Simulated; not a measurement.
# Charge state +1 of V_Br (site 2) in Li6MgBr8 (Fm-3m), part 2 of 2

Wanted: the geometry of V_Br (site 2) at charge +1 in Li6MgBr8 (Fm-3m), and the states that it brings. We take a cell of 60 host atoms with 1 Br taken out.

Plane-wave PAW DFT, PBEsol; relaxation and single points of a defect supercell at fixed charge in a uniform background.

So far: Starting point; Relaxing the atoms, PBEsol.

### Step 3. Single point on the relaxed structure

Level of this step: plane-wave PAW DFT, PBEsol; single point of a charged defect supercell on the structure relaxed with PBEsol.

The relaxed structure is kept and the sampling changed to a 2×2×2 shifted mesh. This run also reports how far each state near the gap is spread.

The sampling is now a 2×2×2 shifted mesh.

File qp1.point/input.yaml:

```yaml
crystal:
  checkpoint: "../qp1.relax.run"
  host: checkpoint
total_charge: 1
basis:
  ecutwfc: 420
  xc_grid: 2
hamiltonian:
  xc: pbesol
kpoints:
  mp_grid: { grid: [2, 2, 2], shift: [0.5, 0.5, 0.5] }
scf:
  occupations: { method: fermi_dirac, width: 0.01 }
  max_iter: 80
output:
  forces: true
  eigenvalues: true
  charged_corrections:
    epsilon: 3.52
    static_epsilon: 11.03
    defect_position: [0.25, 0.25, 0.75]
  eigenstates: { localisation: true }
  populations: true
  band_densities: [{ bands: [v1, v1] }, { bands: [c1, c1] }]
  write_density: true
  write_potential: true
  volumetric_format: npy
checkpoint:
  read: "../qp1.relax.run"
  write: "../qp1.point.run"
  compress: false
  write_wavefunctions: false
  write_every: 100000
```

The run is started by

```console
$ dft run input.yaml --threads 4 --pin off --max-ram 7536MiB --backend cpu --events-out ev --progress --plain --runs-dir out
```

Numbers of over 12 decimals in the logs are rounded to 6 here.

Output:

```text
[...]
crystal.checkpoint: the structure is that of <dir>, a `relax` run, at its step 4: its result, under pbesol at a charge of 1 e; 59 atoms read, 0 with a starting moment; crystal.structure_sha256 for this input is
[...]
Crystal: 59 atoms, lattice volume = 1276.281 Å³
Basis set: ecut = 420 eV, 24885 PW (Γ), exchange–correlation on 150×150×150 points (8 copies of the dense FFT grid, shifted against one another)
Bands: 223, of which v1, the nominal top of the filled ones, is band 164 counted from 1 (163 counted from 0)
Symmetry: 1 space group operations
[...]
k-points: 4 of 8 (time reversal used)
[...]
Stability of the state it starts from, as read at its close in the unpolarized treatment: not read negative (Ritz values of 1 − χ₀K, real part plus size of imaginary part, from 0.98 to 1.4, by its mixing steps under no symmetry)
[...]
iter 1 solved again at ethr=5.87e-7 eV; its pass at ethr=3.10e-3 eV (dr2=1.92e-3 eV) is discarded
[...]
SCF iter   5: F=-97445.890235 eV  HF=-97445.890235 eV  |F-HF|=3.30e-8  |Δ(HF+E_count)|=   3.67e-7  Δρ=1.68e-6  dr2=3.23e-8  ethr=3.05e-11  ⟨swp⟩=24.2  Hψ=8760  notcnv=0
SCF 1 converged in 5 iterations: F = -97445.890235 eV  dr2 = 3.23e-8
[...]
SCF converged after 5 iterations
Free energy (F): -97445.890235 eV
[...]
Internal energy: -97445.890235 eV  (E = F + TS)
E sigma→0 (E₀):  -97445.890235 eV
Fermi energy:    4.504890 eV
[...]
--- Forces (eV/Å), atoms counted from 1 ---
  atom   1  Li    -0.00027025    -0.00065696    -0.00010571
  atom   2  Li    -0.00025966     0.00336768    -0.00050476
  [... 4 atoms left out ...]
  atom   7  Li     0.00295734    -0.00086334    -0.00110646
  [... 1 atom left out ...]
  atom   9  Li    -0.00254321     0.00034044     0.00089137
  [... 3 atoms left out ...]
  atom  13  Li     0.00203433    -0.00253277     0.00136070
  [... 3 atoms left out ...]
  atom  17  Li    -0.00000477    -0.00009961     0.00284360
  [... 3 atoms left out ...]
  atom  21  Li     0.00136410     0.00111401    -0.00217710
  [... 16 atoms left out ...]
  atom  38  Br    -0.00220254    -0.00264264    -0.00258902
  [... 12 atoms left out ...]
  atom  51  Br     0.00566284     0.00505649    -0.00016819
  [... 2 atoms left out ...]
  atom  54  Br    -0.00431314    -0.00227461    -0.00294021
  [... 3 atoms left out ...]
  atom  58  Br     0.00456142    -0.00005787     0.00497196
  [... 1 atom left out ...]
  max |Σ_I F_I| component: 1.79e-4 eV/Å
--- Charged-cell corrections in eV (Makov–Payne, q = +1.000 e, ε = 3.520 of the electrons, 11.030 with the ions) ---
[...]
E_corr1          = +0.535018  (monopole, q²α_M/2εL)
  F Makov-Payne    = n/a  (the rows are of the electrons' constant alone; dft place-levels tells what screens the charge)
[...]
--- Band table (eV) ---
[...]
[... further k-points left out ...]
--- Löwdin populations: 59 sites ---
  site symbol       q [e]
     0     Li      2.3896
     1     Li      2.3798
  [... 4 atoms left out ...]
     6     Li      2.3798
  [... 1 atom left out ...]
     8     Li      2.3796
  [... 3 atoms left out ...]
    12     Li      2.3795
  [... 3 atoms left out ...]
    16     Li      2.3798
  [... 3 atoms left out ...]
    20     Li      2.3796
  [... 16 atoms left out ...]
    37     Br      7.5524
  [... 12 atoms left out ...]
    50     Br      7.5524
  [... 2 atoms left out ...]
    53     Br      7.5523
  [... 3 atoms left out ...]
    57     Br      7.5524
  [... 1 atom left out ...]
  spilling = 0.007226 (of n_electrons = 328.000000)
--- Band densities, each state counted as filled ---
  window                                       electrons  max residual (eV)  cut levels
  bands: [v1, v1]                               2.000000             1.5e-9           4
  bands: [c1, c1]                               2.000000             2.7e-4           0
```

Elapsed: 76 s, on 4 threads of Arm Neoverse V2, shared host; peak memory 4.8 GiB.

In the SCF lines HF is the Harris–Foulkes energy and dr2 the Hartree energy of the density residual, in eV; the loop may stop once dr2 is under the threshold and the program's other checks hold. Hψ counts applications of the Hamiltonian.

Under PBEsol at a 2×2×2 shifted mesh the largest force component on this structure is 0.01 eV/Å.

From eigenstates.tsv, first k-point; energies on the run's zero. The participation number counts the atoms that a state is spread over, of 59; bands count from 0.

| spin | band | energy (eV) | occupation | participation | largest share on | share |
| --- | --- | --- | --- | --- | --- | --- |
| both | 158 | 1.923 | 2.00 | 29.9 | Br52 | 0.06 |
| both | 159 | 2.046 | 2.00 | 24.3 | Br32 | 0.10 |
| both | 160 | 2.046 | 2.00 | 24.3 | Br32 | 0.10 |
| both | 161 | 2.085 | 2.00 | 31.4 | Br54 | 0.04 |
| both | 162 | 2.140 | 2.00 | 32.8 | Br34 | 0.06 |
| both | 163 | 2.140 | 2.00 | 32.8 | Br41 | 0.05 |
| both | 164 | 6.863 | 0.00 | 16.0 | Li9 | 0.10 |
| both | 165 | 7.566 | 0.00 | 32.0 | Mg25 | 0.07 |
| both | 166 | 8.005 | 0.00 | 54.0 | Mg28 | 0.04 |
| both | 167 | 8.135 | 0.00 | 47.2 | Br33 | 0.03 |
| both | 168 | 8.316 | 0.00 | 56.1 | Mg26 | 0.03 |

Under PBEsol at the first k-point of a 2×2×2 shifted mesh, the highest filled state is spread over 33 of 59 atoms, and the lowest empty one, 4.72 eV above it, is spread over 16 of 59 atoms.

Löwdin populations of the atoms near the centre, and their excess over far atoms of the same element, which can also hold differences between inequivalent host sites (the log counts sites from 0):

| atom | distance from the centre (Å) | electrons | excess |
| --- | --- | --- | --- |
| Li7 | 2.94 | 2.380 | -0.010 |
| Li13 | 2.94 | 2.380 | -0.010 |
| Li17 | 2.94 | 2.380 | -0.010 |
| Li21 | 2.94 | 2.380 | -0.010 |
| Li2 | 2.94 | 2.380 | -0.010 |
| Li9 | 2.95 | 2.380 | -0.010 |
| Br54 | 3.75 | 7.552 | 0.004 |
| Br58 | 3.75 | 7.552 | 0.004 |

Smooth density of the highest filled band in the ac plane at fractional y = 0.250, through the centre, with atoms of Li and Br within 0.45 Å of it.

Ten even steps from '_' (-1.33 × 1e-3 Å⁻³) to '@' (9.47 × 1e-3 Å⁻³), each cell a mean:
```
::==++--::............::==**--++@@##--..............::==%%%%
##++--::................::==**%%##==::................--**%%
--::::....................::--==--::........::::........::--
........................................::==++++--::........
......................................::++%%%%%%##--::......
....................................::--####..==%%++::......
......................................--**%%++**%%==::......
......................................::==**%%##++::........
::::........................::::::......::------::........::
++--::..................::--==++++--..................::==++
**++==::..............::--++++%%@@**::..............::==##@@
__++##==::............::++##::..%%**--..............::==%%++
++@@%%==::............::**@@%%==++==::..............::--++++
####==::................--**##**==::..................::--==
--::::........::::........::--::::..........::::..........::
..........::==++==--::..................::--====--::........
........::++%%%%%%##==::..............::==######**--::......
......::==##%%..==@@++::..............--****__--##++::......
........--##%%==**%%++::..............--**##--++##==::......
........::==**####++--................::--++##**==::........
::..........::----::........::..........::::----::..........
====--..................::--====::......................::--
##@@**--..............::==%%@@**==--..................::==++
..%%%%==::............::**@@==..**++::..............::==**==
```
Columns run along a (10.8 Å), rows up along c (10.8 Å). Atoms in or near the plane, at fractional coordinates: Li at (0.00, 0.25), Li at (0.52, 0.75), Li at (0.98, 0.75), Li at (0.50, 0.25), Li at (0.25, 0.02), Li at (0.75, 0.50), Li at (0.25, 0.48), Li at (0.75, 0.00), Br at (0.25, 0.25), Br at (0.75, 0.75), Br at (0.75, 0.25), Br at (0.00, 0.99), Br at (0.49, 0.51), Br at (0.00, 0.51) and more.

Smooth density of the lowest empty band in the ac plane at fractional y = 0.250, through the centre, with atoms of Li and Br within 0.45 Å of it.

Ten steps, logarithmic in the rise over the least value, from '_' (0.00 × 1e-2 Å⁻³) to '@' (3.81 × 1e-2 Å⁻³), each cell a mean:
```
++##++::==**########++----****==::..::::::..::::::::::::::--
**++--==##%%%%@@%%%%##**--==****==..__....______....____--++
::--++##%%%%@@@@@@@@%%##**==::::::______________________..::
==**##%%@@@@@@@@@@@@@@%%%%##++::____________________________
++##%%@@@@@@@@@@@@@@@@@@%%%%**--::....________________..::::
++%%@@@@@@@@@@@@@@@@@@@@@@%%##++**==::..____________..::++**
++%%@@@@@@@@@@@@@@@@@@@@@@%%##==++--..______________..::====
++##%%%%@@@@@@@@@@@@@@@@%%##**--__________________________..
::++**%%%%@@@@@@@@@@@@%%##**==..____________________________
==::==**##%%@@@@@@%%%%##++::--==--..____________________::==
****==--**##%%%%%%%%##++::++##**==..........____......__--++
--****::--++++****++==..==**++::::--------::--::::--------::
::==++::__..--**++....__==++::==++++++====::::::--==++++++++
--..::..____::====..____..::::==****++====--::::--==++++**++
--..________......__________::==++++++==--::::::----==++++++
--::..________..__________..--========--::::::::::::--======
::....____________________..::--------::--======--::::------
--..________________________::--::::::::--==::--==::..::::::
::..________________________::::::::::::--========::::::::::
--::..____________________..::--====--::::--====--::----==--
--::__________....________..--========--::::::::::--====++==
--..________..::::..________::==++++++==----::::--====++++++
------..____--**++..____::--::==****++====--::::--==++++**++
__++**::..----++==--::__==**----++++====--::--::--======++==
```
Columns run along a (10.8 Å), rows up along c (10.8 Å). Atoms in or near the plane, at fractional coordinates: Li at (0.00, 0.25), Li at (0.52, 0.75), Li at (0.98, 0.75), Li at (0.50, 0.25), Li at (0.25, 0.02), Li at (0.75, 0.50), Li at (0.25, 0.48), Li at (0.75, 0.00), Br at (0.25, 0.25), Br at (0.75, 0.75), Br at (0.75, 0.25), Br at (0.00, 0.99), Br at (0.49, 0.51), Br at (0.00, 0.51) and more.

Valence density in the ac plane at fractional y = 0.250, through the centre, with atoms of Li and Br within 0.45 Å of it. It is the smooth field of the valence electrons, not physical close to the nuclei.

Values in e/Å³, 13 rows by 16 columns, each cell a mean:
```
0.9 0.6 0.1 0.2 0.3 0.1 0.4 0.9 0.9 0.5 0.1 0.6 1.1 0.1 0.3 0.9
0.3 0.1 0.0 0.0 0.0 0.0 0.1 0.3 0.3 0.1 0.1 0.2 0.2 0.1 0.1 0.2
0.5 0.0 0.0 0.0 0.0 0.0 0.0 0.2 1.6 0.2 0.3 0.9 0.9 0.5 0.1 1.4
1.1 0.0 0.0 0.0 0.0 0.0 0.0 0.4 3.2 0.3 0.4 0.9 0.8 0.7 0.2 2.7
0.2 0.1 0.0 0.0 0.0 0.0 0.1 0.1 0.2 0.1 0.1 0.4 0.4 0.2 0.1 0.1
0.9 0.5 0.1 0.0 0.1 0.1 0.3 0.8 0.9 0.4 0.1 0.2 0.3 0.1 0.2 0.8
0.7 0.8 0.1 1.8 3.2 0.1 0.5 0.9 0.8 0.6 0.1 1.8 3.3 0.1 0.4 0.9
0.6 0.3 0.1 0.3 0.5 0.1 0.2 0.5 0.6 0.2 0.1 0.1 0.2 0.1 0.1 0.5
0.1 0.1 0.2 0.6 0.7 0.3 0.1 0.1 0.1 0.1 0.2 0.6 0.7 0.3 0.1 0.1
3.1 0.1 0.5 0.9 0.7 0.7 0.1 1.6 3.4 0.1 0.5 0.9 0.7 0.7 0.1 1.9
0.4 0.1 0.3 0.8 0.9 0.4 0.1 0.2 0.4 0.1 0.3 0.8 0.8 0.4 0.1 0.3
0.4 0.2 0.1 0.2 0.2 0.1 0.1 0.3 0.3 0.1 0.1 0.1 0.1 0.1 0.1 0.3
0.8 0.7 0.1 1.9 3.3 0.1 0.5 0.9 0.9 0.5 0.1 1.4 2.6 0.1 0.3 0.9
```
Columns run along a (10.8 Å), rows up along c (10.8 Å). Atoms in or near the plane, at fractional coordinates: Li at (0.00, 0.25), Li at (0.52, 0.75), Li at (0.98, 0.75), Li at (0.50, 0.25), Li at (0.25, 0.02), Li at (0.75, 0.50), Li at (0.25, 0.48), Li at (0.75, 0.00), Br at (0.25, 0.25), Br at (0.75, 0.75), Br at (0.75, 0.25), Br at (0.00, 0.99), Br at (0.49, 0.51), Br at (0.00, 0.51) and more.

### Step 4. Summary of results

```
charge                                                                 : +1
total moment                                                           : none, the run has no spin polarisation
energy gained in the first finished relaxation of this state as set up : 0.88 eV, from the randomly displaced start
largest displacement from the ideal sites                              : 0.23 Å
atoms nearest to the centre                                            : Li 2.94, Li 2.94, Li 2.94, Li 2.94, Li 2.94, Li 2.95 Å
correction by place-levels, image charge and alignment (PBEsol)        : -0.05 eV
highest filled state at the first k-point                              : spread over 33 of 59 atoms
lowest empty state at the first k-point                                : 4.72 eV above it, spread over 16 of 59 atoms
```

In words: At charge +1 the cell relaxes by 0.88 eV from its start (a figure that depends in part on that start) in its first finished relaxation; after the last one (PBEsol) atoms stand up to 0.23 Å from the ideal sites; at the first k-point the highest filled state is spread over 33 of 59 atoms and the lowest empty one lies 4.72 eV above it. place-levels (PBEsol) holds charge +1 at 0 μB, and puts (+1/0) at 3.82 eV above the valence top, with a gap of 4.68 eV. The energy fell by 0.875 eV from the randomly displaced start; against the sites as typed, Li9 ends farthest off, by 0.23 Å, once the mean shift is taken out. Against a neutral run at the same places, place-levels reads the difference in charge as narrow (1.20 Å where it is widest against the cell, wide from 1.88 Å); the carrier so read can be that of either run. Limits: PBEsol makes the gap too small and tends to spread out bound carriers.

[Logs are printed without paths, hosts, clocks, repeated set-up lines and the standing remarks that a program may print on its own settings, such as how far it seeks lower states.]

[Hosts, paths, dates, database ids (printed as entryN), source tags and the programs' standing remarks are cut or masked in the printed files.]

[A defect's name tells the site on which it was built; relaxed atoms can leave that site.]

[For some hosts the program warned that the k-mesh of the response run may be too coarse for force constants and the static dielectric constant; such warnings are not shown here.]
